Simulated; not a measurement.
**Angle-resolved view of bilayer ZrBrN**

Aim: the bands that angle-resolved photoemission would see on bilayer ZrBrN, and the vacuum level.

Calculated with an electronic-structure code; DFT, PBEsol, plane-wave PAW, default files, scalar-relativistic.

## (1) The starting structure

It takes space group R-3m (No. 166, trigonal). The conventional cell has a = 3.654 Å, b = 3.654 Å, c = 30.452 Å, α = 90.00°, β = 90.00°, γ = 120.00°. Zr has 4 N at 2.15 to 2.16 Å and 3 Br at 2.89 Å nearest. Nearest to Br lie 3 Zr at 2.89 Å. N has 4 Zr at 2.15 to 2.16 Å nearest. Farther neighbours and most contacts between anions are not listed.

Structure file:

```cif
data_structure
_symmetry_space_group_name_H-M 'R-3m:H'
_symmetry_Int_Tables_number 166
_cell_length_a 3.6541
_cell_length_b 3.6541
_cell_length_c 30.4524
_cell_angle_alpha 90.000
_cell_angle_beta 90.000
_cell_angle_gamma 120.000
_cell_volume 352.14
loop_
_atom_site_label
_atom_site_type_symbol
_atom_site_symmetry_multiplicity
_atom_site_Wyckoff_symbol
_atom_site_fract_x
_atom_site_fract_y
_atom_site_fract_z
_atom_site_occupancy
Zr1 Zr 6 c 0.00000 0.00000 0.12403 1
Br1 Br 6 c 0.33333 0.66667 0.05904 1
N1 N 6 c 0.00000 0.00000 0.19505 1
```

## (2) The crystal that the slab is cut from

The crystal itself, as given and without relaxation, is the reference for what the surface changes.

The input, input.yaml:

```yaml
crystal:
  lattice:
    - [1.8270610019, 1.0548541613, 10.1508053798]
    - [-1.8270610019, 1.0548541613, 10.1508053798]
    - [0.0, -2.1097083225, 10.1508053798]
  atoms:
    - { symbol: Zr, position: [0.12402943, 0.12402943, 0.12402943] }
    - { symbol: Zr, position: [0.87597057, 0.87597057, 0.87597057] }
    - { symbol: Br, position: [0.39237014, 0.39237014, 0.39237014] }
    - { symbol: Br, position: [0.60762986, 0.60762986, 0.60762986] }
    - { symbol: "N", position: [0.19505355, 0.19505355, 0.19505355] }
    - { symbol: "N", position: [0.80494645, 0.80494645, 0.80494645] }
kpoints:
  mp_grid: { grid: [8, 8, 8] }
scf:
  occupations: { method: fermi_dirac, width: 0.02 }
  n_extra_bands: 4
hamiltonian:
  xc: pbesol
  pseudopotentials: { kind: paw }
output:
  forces: true
  stress: true
```

Run with:

```bash
dft run input.yaml --threads 4 --pin off --max-ram 12288MiB --backend cpu --events-out ev --progress --plain --runs-dir out
```

Numbers of over 12 decimals in the logs are rounded to 6 here.

The program printed:

```text
basis.fft_grid_basis auto: the FFT boxes are laid along the combinations [[1, 0, -1], [0, 1, -1], [0, 0, 1]] of the cell's own vectors, 3.654, 3.654 and 10.368 Å long. The dense box has 25×25×72 points. Along the cell's own vectors, as sized, it would have 72×72×72, 8.29 times as many. Of the 12 symmetry operations that the crystal satisfies within crystal.symmetry.tolerance (time reversal apart; of a slab, those tha [...]
scf.n_extra_bands = 4 over 24 filled bands (N_el = 48.0): the run solves 28 bands
Engine: dft, x86_64-unknown-linux-gnu
Pseudopotentials: kind: paw
Pseudopotential: Zr, paw, valence charge 12, recommended cutoff 420 eV (normal), Zr.paw
Pseudopotential: Br, paw, valence charge 7, recommended cutoff 420 eV (normal), Br.paw
Pseudopotential: N, paw, valence charge 5, recommended cutoff 420 eV (normal), N.paw
Functional definition: PBEsol
  exchange = pbesol_x
  correlation = pbesol_c
Crystal: 6 atoms, lattice volume = 117.381 Å³
Basis set: ecut = 420 eV, 2265 PW (Γ), FFT grids on a1−a3, a2−a3, a3, exchange–correlation on 50×50×144 points (8 copies of the dense FFT grid, shifted against one another)
Bands: 28, of which v1, the nominal top of the filled ones, is band 24 counted from 1 (23 counted from 0)
Symmetry: 12 space group operations
Space group: R-3m (ITA 166), of the structure as read, at distance tolerance 4.9e-5 Å
k-points: 65 of 512
Non-local potential: Zr, projectors of the file, l = 0: 3, l = 1: 2, l = 2: 2, l = 3: 2
Non-local potential: Br, projectors of the file, l = 0: 2, l = 1: 2, l = 2: 2
Non-local potential: N, projectors of the file, l = 0: 2, l = 1: 2, l = 2: 1
PAW form: soft (Blöchl's): semilocal exchange-correlation on the pseudo side does not see the compensation charge
PAW frozen core: Zr, regenerated for the run's functional, and the local potential with it (the file was generated under x = pbe(κ = 0.804, μ = 0.219515), c = pbe(β = 0.066725))
PAW frozen core: Br, regenerated for the run's functional, and the local potential with it (the file was generated under x = pbe(κ = 0.804, μ = 0.219515), c = pbe(β = 0.066725))
PAW frozen core: N, regenerated for the run's functional, and the local potential with it (the file was generated under x = pbe(κ = 0.804, μ = 0.219515), c = pbe(β = 0.066725))
PAW one-centre angular grid: Zr, 590 points (default); XC on 64 Gauss nodes
PAW one-centre angular grid: Br, 110 points (default); XC on 64 Gauss nodes
PAW one-centre angular grid: N, 110 points (default); XC on 64 Gauss nodes
Initial density: superposition of atomic densities (neutral atoms: chi_scale 0, normalization atom), corrected by the library's trained network
Initial wavefunctions: pseudopotential atomic-orbital guess
Functional: x = pbesol(κ = 0.804, μ = 0.123457), c = pbesol(β = 0.046)
SCF iter   1: F=—  HF=-14497.641824 eV  |F-HF|=—  |Δ(HF+E_count)|=         —  Δρ=9.85e-3  dr2=1.27e-1  ethr=1.77e-3  ⟨swp⟩=7.0  Hψ=8838  notcnv=0
preconditioner: auto → Resta (q_TF=auto, 2.351 Å⁻¹)  ε∞=6.1  [insulator: Δε(μ)=1.465 eV  Ē_g=8.548 eV  σ=0.020 eV  W_gap=1.00  n_scr=30 (ndim 8)  ℏωp=19.4 eV  f_vac=0.081  D(μ)=0.00/eV (n_scr^D=0)  ε∞_Penn≈6.1]
SCF iter   2: F=—  HF=-14497.618840 eV  |F-HF|=—  |Δ(HF+E_count)|=   2.30e-2  Δρ=2.99e-3  dr2=1.07e-2  ethr=2.65e-4  ⟨swp⟩=2.0  Hψ=3509  notcnv=0
SCF iter   3: F=—  HF=-14497.617905 eV  |F-HF|=—  |Δ(HF+E_count)|=   9.35e-4  Δρ=1.35e-3  dr2=1.95e-3  ethr=2.22e-5  ⟨swp⟩=2.3  Hψ=3011  notcnv=0
SCF iter   4: F=—  HF=-14497.618335 eV  |F-HF|=—  |Δ(HF+E_count)|=   4.30e-4  Δρ=3.51e-4  dr2=1.77e-4  ethr=4.06e-6  ⟨swp⟩=2.8  Hψ=3487  notcnv=0
SCF iter   5: F=—  HF=-14497.618382 eV  |F-HF|=—  |Δ(HF+E_count)|=   4.67e-5  Δρ=7.92e-5  dr2=1.37e-5  ethr=3.69e-7  ⟨swp⟩=2.2  Hψ=2826  notcnv=0
SCF iter   6: F=—  HF=-14497.618428 eV  |F-HF|=—  |Δ(HF+E_count)|=   4.62e-5  Δρ=1.88e-5  dr2=8.54e-7  ethr=2.85e-8  ⟨swp⟩=2.1  Hψ=2799  notcnv=0
SCF iter   7: F=-14497.618429 eV  HF=-14497.618429 eV  |F-HF|=3.50e-8  |Δ(HF+E_count)|=   1.18e-6  Δρ=4.07e-6  dr2=4.54e-8  ethr=2.08e-10  ⟨swp⟩=6.9  Hψ=8722  notcnv=0
SCF 1 converged in 7 iterations: F = -14497.618429 eV  dr2 = 4.54e-8
  greatest PAW one-centre occupation: 0.996 electrons in one spin orbital (limit 2), on the Zr atom at site 1 (counted from 0), in its partial waves of l = 0
SCF converged after 7 iterations
Free energy (F): -14497.618429 eV
Harris-Foulkes:  -14497.618429 eV  (|F-HF|=3.50e-8)
Internal energy: -14497.618429 eV  (E = F + TS)
E sigma→0 (E₀):  -14497.618429 eV
Fermi energy:    8.457210 eV
--- Per-component energies (eV) ---
  E_band       = -311.371715
  E_kinetic    = 1195.244302
  E_local      = -4657.724843  (includes V_loc(G=0)·N_el)
  E_nonlocal   = 390.754328
  E_hartree    = 1863.107692
  E_xc         = -965.665667
  E_vxc        = -743.831909  (∫ρ·V_xc dr)
  E_paw        = -10448.769176  (= ΣΔE_a)
  E_vpaw       = -222.018391  (= ΣTr[D̂ρ^β])
  E_aug_tail   = 0.000238  (compensation charges beyond the density's cutoff)
  E_ewald      = -1875.137482
  E_core_change = 0.572179  (= ΣΔE_core)
  E_smearing   = -0.000000  (= −TS)
  E_closure    = -0.000000  (closes the sum)
  Σ components = -14497.618429   (vs F -14497.618429, Δ=0.00e0)
--- Forces (eV/Å), atoms counted from 1 ---
  atom   1  Zr     0.00000000     0.00000000     0.19568621
  atom   2  Zr    -0.00000000    -0.00000000    -0.19568621
  atom   3  Br     0.00000000     0.00000000     0.20232673
  atom   4  Br    -0.00000000    -0.00000000    -0.20232673
  atom   5  N      0.00000000     0.00000000     0.01017491
  atom   6  N     -0.00000000    -0.00000000    -0.01017491
  max |Σ_I F_I| component: 2.78e-17 eV/Å
--- Stress (GPa, compression-positive) ---
       -2.964708       0.000000      -0.000000
        0.000000      -2.964708       0.000000
       -0.000000       0.000000      -2.499146
  P = ⅓ Tr σ = -2.8095 GPa (-28.095 kbar)
```

Elapsed: 3.2 s, on 4 threads of Intel Xeon Platinum 8488C (Sapphire Rapids), shared host; peak memory 0.58 GiB; 8.8 s of CPU time.

This step gave:

| Property | Result |
| --- | --- |
| free energy | -14497.6184 eV |
| Fermi energy | 8.457 eV |
| gap by band count | 1.604 eV |
| symmetry operations | 12 |
| pressure | -2.810 GPa |

The largest force, 0.20 eV/Å, shows that the atoms would still move at this level, mesh and basis. At -2.8 GPa the cell is away from the equilibrium volume of this level: left free, it would shrink.

## (3) Relaxing the atoms

System of this step: ZrBrN. The cell holds 12 atoms: 4 Br, 4 Zr and 4 N. Its edges and angles: a = 3.654 Å, b = 3.654 Å, c = 31.706 Å, α = 90.0°, β = 90.0°, γ = 120.0°. It derives from ZrBrN. How the cell was made: sheets cut from a layered crystal; 2 sheets. Regions: L1, 1 atom (1 Br); L2, 2 atoms (1 N and 1 Zr); L3, 2 atoms (1 Zr and 1 N); mid, 2 atoms (2 Br); rest, 5 atoms (2 Zr, 2 N and 1 Br). Vacuum lies along c.

Levels and vacuum steps follow bond lengths, so the atoms are relaxed first. A dispersion term is on, which sets the spacing of the sheets.

The input, input.yaml:

```yaml
crystal:
  lattice:
    - [3.654122004, 0.0, 0.0]
    - [-1.827061002, 3.164562484, 0.0]
    - [0.0, 0.0, 31.7059839513]
  atoms:
    - { symbol: Br, position: [0.666666667, 0.333333333, 0.763451593] }
    - { symbol: Zr, position: [0.0, 0.0, 0.7010286] }
    - { symbol: "N", position: [0.333333333, 0.666666667, 0.687341667] }
    - { symbol: "N", position: [0.0, 0.0, 0.632812579] }
    - { symbol: Zr, position: [0.333333333, 0.666666667, 0.619125646] }
    - { symbol: Br, position: [0.666666667, 0.333333333, 0.556702653] }
    - { symbol: Br, position: [0.0, 0.0, 0.443297347] }
    - { symbol: Zr, position: [0.333333333, 0.666666667, 0.380874354] }
    - { symbol: "N", position: [0.666666667, 0.333333333, 0.367187421] }
    - { symbol: "N", position: [0.333333333, 0.666666667, 0.312658333] }
    - { symbol: Zr, position: [0.666666667, 0.333333333, 0.2989714] }
    - { symbol: Br, position: [0.0, 0.0, 0.236548407] }
kpoints:
  mp_grid: { grid: [6, 6, 1] }
scf:
  occupations: { method: fermi_dirac, width: 0.02 }
  n_extra_bands: 11
hamiltonian:
  xc: pbesol
  pseudopotentials: { kind: paw }
  dispersion: d3bj
output:
  forces: true
  write_potential: true
  volumetric_format: []
relax:
  f_tol: 0.03
  max_steps: 45
```

The program printed:

```text
[...]
Crystal: 12 atoms, lattice volume = 366.638 Å³
Basis set: ecut = 420 eV, 7041 PW (Γ), exchange–correlation on 50×50×432 points (8 copies of the dense FFT grid, shifted against one another)
Bands: 59, of which v1, the nominal top of the filled ones, is band 48 counted from 1 (47 counted from 0)
Symmetry: 12 space group operations
[...]
k-points: 7 of 36
[...]
SCF iter   1: F=—  HF=-28998.337914 eV  |F-HF|=—  |Δ(HF+E_count)|=         —  Δρ=7.95e-3  dr2=2.88e-1  ethr=1.77e-3  ⟨swp⟩=9.3  Hψ=1942  notcnv=0  defer=1
[...]
SCF iter   6: F=-28998.286662 eV  HF=-28998.286662 eV  |F-HF|=1.42e-7  |Δ(HF+E_count)|=   2.69e-5  Δρ=4.50e-5  dr2=1.64e-5  ethr=2.34e-8  ⟨swp⟩=14.0  Hψ=4570  notcnv=0
SCF 1 converged in 6 iterations: F = -28998.286662 eV  dr2 = 1.64e-5
[...]
relax step   1: F+E_penalty+E_count = -28998.28666224 eV  Δ(F+E_penalty+E_count) = +0.000e0 eV  max|allowed force component| = 2.928e-1 eV/Å  Δτ_max = 0.0000 Å  (6 SCF iters, dr2 threshold 2.25e-5 eV, accepted)
[...]
iter 1 solved again at ethr=3.21e-4 eV; its pass at ethr=3.10e-3 eV (dr2=3.08e-1 eV) is discarded
[...]
SCF iter   7: F=-28998.313391 eV  HF=-28998.313391 eV  |F-HF|=2.74e-7  |Δ(HF+E_count)|=   2.24e-6  Δρ=2.80e-5  dr2=3.28e-6  ethr=5.58e-9  ⟨swp⟩=13.0  Hψ=4433  notcnv=0
SCF 2 converged in 7 iterations: F = -28998.313391 eV  dr2 = 3.28e-6
relax step   2: F+E_penalty+E_count = -28998.31339134 eV  Δ(F+E_penalty+E_count) = -2.673e-2 eV  max|allowed force component| = 3.809e-1 eV/Å  Δτ_max = 0.1928 Å  (7 SCF iters, dr2 threshold 5.36e-6 eV, accepted)
[...]
SCF iter   7: F=-28998.390622 eV  HF=-28998.390624 eV  |F-HF|=1.62e-6  |Δ(HF+E_count)|=   6.26e-6  Δρ=3.97e-5  dr2=6.44e-6  ethr=9.45e-9  ⟨swp⟩=13.3  Hψ=4487  notcnv=0
SCF 3 converged in 7 iterations: F = -28998.390622 eV  dr2 = 6.44e-6
relax step   3: F+E_penalty+E_count = -28998.39062215 eV  Δ(F+E_penalty+E_count) = -7.723e-2 eV  max|allowed force component| = 1.259e-1 eV/Å  Δτ_max = 0.1946 Å  (7 SCF iters, dr2 threshold 9.07e-6 eV, accepted)
[...]
relax step   4: F+E_penalty+E_count = -28998.40389713 eV  Δ(F+E_penalty+E_count) = -1.327e-2 eV  max|allowed force component| = 3.720e-2 eV/Å  Δτ_max = 0.0701 Å  (7 SCF iters, dr2 threshold 1.73e-6 eV, accepted)
[...]
relax step   5: F+E_penalty+E_count = -28998.40988480 eV  Δ(F+E_penalty+E_count) = -5.988e-3 eV  max|allowed force component| = 1.294e-2 eV/Å  Δτ_max = 0.0469 Å  (9 SCF iters, accepted)
SCF iter   1: F=—  HF=-28998.447788 eV  |F-HF|=—  |Δ(HF+E_count)|=         —  Δρ=5.51e-3  dr2=1.31e-1  ethr=1.35e-3  ⟨swp⟩=4.0  Hψ=886  notcnv=0  defer=37
[...]
SCF iter   9: F=-28998.412141 eV  HF=-28998.412141 eV  |F-HF|=8.44e-10  |Δ(HF+E_count)|=   1.79e-8  Δρ=2.22e-6  dr2=2.66e-8  ethr=1.04e-10  ⟨swp⟩=9.1  Hψ=3442  notcnv=0
SCF 6 converged in 9 iterations: F = -28998.412141 eV  dr2 = 2.66e-8
relax step   6: F+E_penalty+E_count = -28998.41214096 eV  Δ(F+E_penalty+E_count) = -2.256e-3 eV  max|allowed force component| = 1.190e-2 eV/Å  Δτ_max = 0.0663 Å  (9 SCF iters, accepted)
NSCF: frozen V_eff on 7 k-points
the band table was solved once a step of the walk had ended and its energy, with any forces and stress, was formed, with the checks that follow a solve (2335 applications of the Hamiltonian). They found nothing against the state; the energy, forces and stress were not computed again (output.eigenvalues in the input reference)
WARN: The output density's exchange-correlation potential varies sharply where the density is thin. Do not read a vacuum level from v_tot or v_xc, or from such a field of the output density. On a cell that repeats whose density bears no net charge and no dipole along the vacuum's axis use v_es (v_loc + v_h of the components); under efield.dipole_correction with no amplitude use v_es + v_field, which holds any externa [...]
SCF converged after 9 iterations
Free energy (F): -28998.412141 eV
[...]
Internal energy: -28998.412141 eV  (E = F + TS)
E sigma→0 (E₀):  -28998.412141 eV
Fermi energy:    3.433327 eV
[...]
--- Forces (eV/Å), atoms counted from 1 ---
  atom   1  Br    -0.00000000    -0.00000000    -0.00311143
  atom   2  Zr    -0.00000000    -0.00000000     0.00091362
  atom   3  N      0.00000000     0.00000000     0.00798927
  atom   4  N     -0.00000000    -0.00000000    -0.00599154
  atom   5  Zr     0.00000000     0.00000000     0.00431871
  atom   6  Br    -0.00000000     0.00000000     0.01189964
  atom   7  Br    -0.00000000    -0.00000000    -0.01189964
  atom   8  Zr    -0.00000000    -0.00000000    -0.00431871
  atom   9  N      0.00000000     0.00000000     0.00599154
  atom  10  N     -0.00000000    -0.00000000    -0.00798927
  atom  11  Zr     0.00000000     0.00000000    -0.00091362
  atom  12  Br     0.00000000     0.00000000     0.00311143
  max |Σ_I F_I| component: 2.73e-16 eV/Å
--- Band table (eV; the first three rows and the last of 7) ---
  k-point 0: bands = [... 44 lower, 2.0051, 2.0051, 2.4198, 2.7002, 5.2139, 5.2139, 5.2167, 5.2167, ... 7 higher]
  k-point 1: bands = [... 44 lower, 1.7321, 1.8228, 2.4243, 2.4619, 5.4289, 5.4447, 5.5162, 5.5826, ... 7 higher]
  k-point 2: bands = [... 44 lower, 1.4189, 1.5080, 1.9025, 2.0156, 5.7225, 5.7618, 5.9926, 6.0958, ... 7 higher]
  k-point 6: bands = [... 44 lower, 1.1803, 1.1803, 2.2754, 2.2754, 4.1941, 4.1941, 5.4249, 5.4249, ... 7 higher]
--- Relaxed structure (6 steps of the walk, 6 accepted, 0 SCFs on fresh bases) ---
  F+E_penalty+E_count = -28998.41214096 eV   max|allowed force component| = 1.190e-2 eV/Å
  atoms:
    - { symbol: Br, position: [0.666667, 0.333333, 0.748262] }
    - { symbol: Zr, position: [-8.940446031538574e-18, 0, 0.687107] }
    - { symbol: N, position: [0.333333, 0.666667, 0.673997] }
    - { symbol: N, position: [-8.230796092332989e-18, 0, 0.619996] }
    - { symbol: Zr, position: [0.333333, 0.666667, 0.606897] }
    - { symbol: Br, position: [0.666667, 0.333333, 0.546102] }
    - { symbol: Br, position: [6.8078553115720524e-18, 0, 0.453898] }
    - { symbol: Zr, position: [0.333333, 0.666667, 0.393103] }
    - { symbol: N, position: [0.666667, 0.333333, 0.380004] }
    - { symbol: N, position: [0.333333, 0.666667, 0.326003] }
    - { symbol: Zr, position: [0.666667, 0.333333, 0.312893] }
    - { symbol: Br, position: [9.754712839607128e-18, 0, 0.251738] }
```

Run time: 12 s. Hardware: 4 threads; peak memory 0.96 GiB; 43 s of CPU time.

Relaxation path:

| step | energy less that of the first step (eV) | largest force component (eV/Å) |
| --- | --- | --- |
| 1 | 0.0000 | 0.2928 |
| 2 | -0.0267 | 0.3809 |
| 3 | -0.1040 | 0.1259 |
| 4 | -0.1172 | 0.0372 |
| 5 | -0.1232 | 0.0129 |
| 6 | -0.1255 | 0.0119 |

Forces are held to the 12 operations that the run works with; a distortion that breaks them can't arise in this run.

The atoms that moved most (Å):

| atom | dx | dy | dz | length |
| --- | --- | --- | --- | --- |
| Br1 | 0.000 | 0.000 | -0.482 | 0.482 |
| Br12 | 0.000 | 0.000 | 0.482 | 0.482 |
| Zr11 | 0.000 | 0.000 | 0.441 | 0.441 |
| Zr2 | 0.000 | 0.000 | -0.441 | 0.441 |
| N10 | 0.000 | 0.000 | 0.423 | 0.423 |
| N3 | 0.000 | 0.000 | -0.423 | 0.423 |
| N9 | 0.000 | 0.000 | 0.406 | 0.406 |
| N4 | 0.000 | 0.000 | -0.406 | 0.406 |

A gap read on the k-mesh alone can miss the band edges.

Numbers from this step:

- free energy: -28998.4121 eV
- Fermi energy: 3.433 eV
- gap on the k-mesh: 1.494 eV
- ionisation potential, upper face: 6.158 eV
- upper vacuum level less the lowest empty level (Kohn–Sham affinity): 4.664 eV
- ionisation potential, lower face: 6.158 eV

The relaxation ends 10 meV an atom lower, with a largest force component of 0.012 eV/Å.

[end of part 1 of 4]

[Logs are printed without paths, hosts, clocks, repeated set-up lines and the standing remarks that a program may print on its own settings, such as how far it seeks lower states.]

[Hosts, paths, dates, database ids (printed as entryN), source tags and the programs' standing remarks are cut or masked in the printed files.]

[Maps of the electrostatic potential energy from the program leave out the sawtooth potential of an applied field or a dipole correction, so their vacuum need not be flat; work functions include it.]
